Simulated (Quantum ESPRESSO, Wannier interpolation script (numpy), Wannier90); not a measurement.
# In: cost and accuracy of the Hall conductivities, part 2 of 2

Cheaper and tighter settings are run for In. Which results move, and what do they cost?

Quantum ESPRESSO and Wannier90; PBE, plane waves, spinors with spin–orbit coupling; Wannier interpolation.

So far. Step 7 (SCF on spinors, Quantum ESPRESSO): The run, held to time reversal, converged; its Fermi energy lies at 10.61 eV on this program's zero. Step 7 (SCF on spinors, Quantum ESPRESSO): Against the run before, the free energy moves by -216 meV an atom.

### Step 9. Interpolation on dense meshes

Level of this step: Wannier interpolation of PBE plane-wave DFT on spinors with spin-orbit coupling, PseudoDojo norm-conserving fully relativistic potentials; rigid bands, intrinsic parts (Wannier interpolation script (numpy)).

The same sums are made on Wannier90's model.

File berry.in:

```
seed = w
model = wannier90
reduce_mesh = true
fermi_energy = 10.61449
temperature = 300
threads = 4
electrons = 3
meshes = 36 36 36  84 84 84  120 120 120
outer_window = 0.81 23.74
frozen_window = 0.81 12.01
broadening = 0.1
```

The run is started by

```console
$ python berry.py berry.in
```

What it wrote:

```text
Wannier interpolation of Berry-phase quantities

 bands 14, functions 8, k-points 216 (6 6 6), neighbours 10
 states in the outer window: 10 to 12; frozen: 2 to 6
 subspace: Omega_I = 13.8587 A^2 [...]; least singular value of the projections 5.47e-01; [...]; share on the trial orbitals 0.9778
 total spread 21.4103 A^2
   n      centre (A)                     spread (A^2)
   1    0.0000    0.0000    0.0000     2.0592
   2    0.0000    0.0000    0.0000     2.0592
   3    0.0000    0.0000    0.0000     2.9832
   4    0.0000    0.0000    0.0000     2.9832
   5    0.0000    0.0000    0.0000     2.8314
   6    0.0000    0.0000    0.0000     2.8314
[...]
sums are averaged over 32 operations of the point group (16 with time reversal)
 Fermi level of the model for 3 electrons at 300 K: 10.5942 eV (-20 meV from the typed one)
 model ready after 2 s

 anomalous Hall conductivity at the Fermi level (S/cm)
   mesh            T = 0: yz          zx          xy    |  T: yz          zx          xy       seconds   points summed
   36   36   36          0.0         0.0         0.0  |         0.0         0.0         0.0       2.7     46656
   84   84   84          0.0         0.0         0.0  |         0.0         0.0         0.0       4.2     52704
  120  120  120          0.0         0.0         0.0  |         0.0         0.0         0.0       6.0    138456
 mesh 36 36 36: spin Hall z:xy x:yz y:zx    -132.1    -207.7    -201.7; orbital     838.4    1984.0     950.3; Nernst   0.000   0.000   0.000
 mesh 84 84 84: spin Hall z:xy x:yz y:zx    -143.8    -211.1    -204.2; orbital     806.4    2001.2     920.1; Nernst   0.000   0.000   0.000
 mesh 120 120 120: spin Hall z:xy x:yz y:zx    -142.0    -211.1    -204.2; orbital     807.9    2001.8     921.4; Nernst   0.000   0.000   0.000
 largest part removed by the averaging on the shifted mesh 36 36 36 (noise of model and mesh): ahc 0, shc 3, ohc 28

 at the Fermi level, T = 300 K: states below 3.000, density of states 0.406 /eV a cell
[...]
plasma energies xx yy zz (eV):   10.323   10.323   10.316
[...]
spin Hall conductivity ((hbar/e) S/cm); rows current, columns field
   x         0.0        0.0        0.0
             0.0        0.0     -211.1
             0.0      204.2        0.0
   y         0.0        0.0      211.1
             0.0        0.0        0.0
          -204.2        0.0        0.0
   z         0.0     -142.0        0.0
           142.0        0.0        0.0
             0.0        0.0        0.0
 orbital (atom-centred) Hall conductivity ((hbar/e) S/cm); rows current, columns field
   x         0.0        0.0        0.0
             0.0        0.0     2001.8
             0.0     -921.4        0.0
   y         0.0        0.0    -2001.8
             0.0        0.0        0.0
           921.4        0.0        0.0
   z         0.0      807.9        0.0
          -807.9        0.0        0.0
             0.0        0.0        0.0
[...]
done after 15 s
```

Run time: 16 s. Hardware: 4 threads of Intel Xeon at 2.70GHz, shared host; peak memory 0.1 GiB.

Counting electrons on the dense mesh moves the Fermi energy by -20 meV from the typed one; the mesh and smearing of the self-consistent run and the miss of the model all enter. All sums of the script use the moved value.

The model follows the run's bands within 1.4 eV of the Fermi energy to 39 meV r.m.s. and 96 meV at worst, inside the 50 and 400 meV that were set as limits.

On the meshes from coarse to fine the spin Hall component z:xy at 300 K reads -132, -144 and -142 (hbar/e) S/cm. The last step changes it by about 1 %, so at the Fermi energy the sum has settled for this model.

### Step 10. The state with spin–orbit coupling, Quantum ESPRESSO

The chain is run anew with the cutoff, the self-consistent mesh, the Wannier mesh and the top of the frozen window raised together, so their effects aren't told apart.

File scf.in:

```
&control
  calculation = 'scf', prefix = 'w', outdir = './tmp', pseudo_dir = './pseudo'
/
&system
  ibrav = 0, nat = 1, ntyp = 1
  ecutwfc = 70
  occupations = 'smearing', smearing = 'fd', degauss = 0.003675
  nbnd = 21
  noncolin = .true., lspinorb = .true.
/
&electrons
  conv_thr = 1e-09, mixing_beta = 0.4, mixing_mode = 'plain', electron_maxstep = 100
/
CELL_PARAMETERS angstrom
 -1.62547000 1.62547000 2.47370000
 1.62547000 -1.62547000 2.47370000
 1.62547000 1.62547000 -2.47370000
ATOMIC_SPECIES
 In 1.0 In.upf
ATOMIC_POSITIONS crystal
 In 0.00000000 0.00000000 0.00000000
K_POINTS automatic
 11 11 11 0 0 0
```

The run is started by

```console
$ OMP_NUM_THREADS=1 mpirun -n 4 pw.x -nk 4 -in scf.in > scf.out
```

What it wrote:

```text
[excerpt: banner, timings and solver notes left out]
[banner, memory and clock lines left out]
     bravais-lattice index     =            0
     lattice parameter (alat)  =       6.3814  a.u.
     unit-cell volume          =     176.4256 (a.u.)^3
     number of atoms/cell      =            1
     number of atomic types    =            1
     number of electrons       =        13.00
     number of Kohn-Sham states=           21
[...]
The total energy is F=E-TS. E is the sum of the following terms:
     one-electron contribution =     -33.24370194 Ry
     hartree contribution      =      27.46279463 Ry
     xc contribution           =     -40.04058148 Ry
     ewald contribution        =     -87.01998026 Ry
     convergence has been achieved in   9 iterations
     XML data file, charge density, pseudopotentials, collected wavefunctions
                                        0.00s GPU  (    1392 calls)
                                        0.00s GPU  (    1392 calls)
[key lines of the parts left out:]
!    total energy              =    -132.84172774 Ry
the Fermi energy is    10.5841 ev
```

Run time: 42 s. Hardware: 4 MPI ranks.

Read from the output:

```
Fermi energy : 10.58 eV
```

The run, held to time reversal, converged; its Fermi energy lies at 10.58 eV on this program's zero.

Against the run before, the free energy moves by -35 meV an atom.

### Step 11. Wannier90

Wannier90 is run for this member, with no localisation steps.

File w.win:

```
num_wann = 8
num_bands = 14
exclude_bands = 1-10
dis_win_max = 23.9
dis_froz_max = 12.86
dis_num_iter = 100
dis_conv_tol = 1e-7
dis_mix_ratio = 0.8
num_iter = 0
conv_tol = 1e-6
conv_window = 4
num_print_cycles = 50
guiding_centres = true
spinors = true
spn_formatted = true
write_u_matrices = true
begin projections
f=0.000000,0.000000,0.000000:s;p
end projections
begin unit_cell_cart
ang
 -1.62547000 1.62547000 2.47370000
 1.62547000 -1.62547000 2.47370000
 1.62547000 1.62547000 -2.47370000
end unit_cell_cart
begin atoms_frac
In 0.00000000 0.00000000 0.00000000
end atoms_frac
mp_grid = 7 7 7
begin kpoints
 0.0000000000 0.0000000000 0.0000000000
 0.0000000000 0.0000000000 0.1428571429
 0.0000000000 0.0000000000 0.2857142857
 ... (the rest of the uniform mesh)
end kpoints
```

The run is started by

```console
$ OMP_NUM_THREADS=1 mpirun -n 4 wannier90.x w > wannier90.out
```

What it wrote:

```text
[excerpt: banners, tables of k-points and intermediate centres left out]
                                    SYSTEM
                                    ------
                              Lattice Vectors (Ang)
                    a_1    -1.625470   1.625470   2.473700
                    a_2     1.625470  -1.625470   2.473700
                    a_3     1.625470   1.625470  -2.473700
                   Unit Cell Volume:      26.14357  (Ang^3)
                        Reciprocal-Space Vectors (Ang^-1)
                    b_1     0.000000   1.932729   1.269997
[...]
 All done: wannier90 exiting
```

Numbers from this step:

| Quantity | Value |
| --- | --- |
| gauge-invariant spread | 14.85 Å² |
| diagonal spread | 7.61e-4 Å² |
| off-diagonal spread | 7.878 Å² |
| total spread | 22.72 Å² |

Interpolated by postw90 (geninterp) along a path through the zone, the model misses the run's bands near the Fermi energy by 83 meV r.m.s. (142 meV at most).

### Step 12. Berry-phase sums

The same sums are made on Wannier90's model.

File berry.in:

```
seed = w
model = wannier90
reduce_mesh = true
fermi_energy = 10.58411
temperature = 300
threads = 4
electrons = 3
meshes = 35 35 35  84 84 84  119 119 119
outer_window = 0.81 23.9
frozen_window = 0.81 12.86
broadening = 0.1
```

The run is started by

```console
$ python berry.py berry.in
```

What it wrote:

```text
Wannier interpolation of Berry-phase quantities

 bands 14, functions 8, k-points 343 (7 7 7), neighbours 10
 states in the outer window: 10 to 12; frozen: 2 to 6
 subspace: Omega_I = 14.8462 A^2 [...]; least singular value of the projections 5.75e-01; [...]; share on the trial orbitals 0.9726
 total spread 22.7249 A^2
   n      centre (A)                     spread (A^2)
   1    0.0000    0.0000    0.0000     2.1416
   2    0.0000    0.0000    0.0000     2.1416
   3    0.0000    0.0000    0.0000     3.1364
   4    0.0000    0.0000    0.0000     3.1364
   5    0.0000    0.0000    0.0000     3.0422
   6    0.0000    0.0000    0.0000     3.0422
[...]
sums are averaged over 32 operations of the point group (16 with time reversal)
 Fermi level of the model for 3 electrons at 300 K: 10.5507 eV (-33 meV from the typed one)
 model ready after 3 s

 anomalous Hall conductivity at the Fermi level (S/cm)
   mesh            T = 0: yz          zx          xy    |  T: yz          zx          xy       seconds   points summed
   35   35   35          0.0         0.0         0.0  |         0.0         0.0         0.0       3.4     42875
   84   84   84          0.0         0.0         0.0  |         0.0         0.0         0.0       4.3     55909
  119  119  119          0.0         0.0         0.0  |         0.0         0.0         0.0       8.5    138915
 mesh 35 35 35: spin Hall z:xy x:yz y:zx     -49.3    -158.8    -152.8; orbital     755.8    2035.6     964.0; Nernst   0.000   0.000   0.000
 mesh 84 84 84: spin Hall z:xy x:yz y:zx     -55.2    -162.1    -155.7; orbital     737.1    2052.9     946.7; Nernst   0.000   0.000   0.000
 mesh 119 119 119: spin Hall z:xy x:yz y:zx     -55.6    -161.7    -155.5; orbital     736.9    2051.7     946.5; Nernst   0.000   0.000   0.000
 largest part removed by the averaging on the shifted mesh 35 35 35 (noise of model and mesh): ahc 0, shc 3, ohc 15

 at the Fermi level, T = 300 K: states below 3.000, density of states 0.408 /eV a cell
[...]
plasma energies xx yy zz (eV):   10.316   10.316   10.410
[...]
spin Hall conductivity ((hbar/e) S/cm); rows current, columns field
   x         0.0        0.0        0.0
             0.0        0.0     -161.7
             0.0      155.5        0.0
   y         0.0        0.0      161.7
             0.0        0.0        0.0
          -155.5        0.0        0.0
   z         0.0      -55.6        0.0
            55.6        0.0        0.0
             0.0        0.0        0.0
 orbital (atom-centred) Hall conductivity ((hbar/e) S/cm); rows current, columns field
   x         0.0        0.0        0.0
             0.0        0.0     2051.7
             0.0     -946.5        0.0
   y         0.0        0.0    -2051.7
             0.0        0.0        0.0
           946.5        0.0        0.0
   z         0.0      736.9        0.0
          -736.9        0.0        0.0
             0.0        0.0        0.0
[...]
done after 19 s
```

Run time: 20 s. Hardware: 4 threads; peak memory 0.12 GiB.

The model misses the run's bands near the Fermi energy by more than 50 meV r.m.s. or 400 meV, so its sums are not taken as properties.

Read from the output:

```yaml
least_singular_value_of_the_projections: 0.5751
miss_along_the_path_near_the_fermi_energy_r_m_s: 0.0826 eV
miss_along_the_path_near_the_fermi_energy_largest: 0.1416 eV
```

### Step 13. Results

| Item | Value |
| --- | --- |
| comparison | none obtained |

In words: Fewer than two runs gave values that stand (721.1 eV, SCF 7×7×7, Wannier 5×5×5: the model missed its limits and 952.4 eV, SCF 11×11×11, Wannier 7×7×7: the model missed its limits), so the series gives no comparison.

[Logs and program files are shortened in this print: banners, set-up blocks, solver, clock and traceback lines can be left out without a mark of their own.]

[Logs are printed without paths, hosts, clocks, repeated set-up lines and the standing remarks that a program may print on its own settings, such as how far it seeks lower states.]

[Hosts, paths, dates, database ids (printed as entryN), source tags and the programs' standing remarks are cut or masked in the printed files.]

[Where a cell is said to come from a database of computed structures, the database is the Materials Project.]

[Lattice constants of own cells that a recipe calls measured were typed without a cited source.]

[This study's Quantum ESPRESSO runs used version 7.5.]
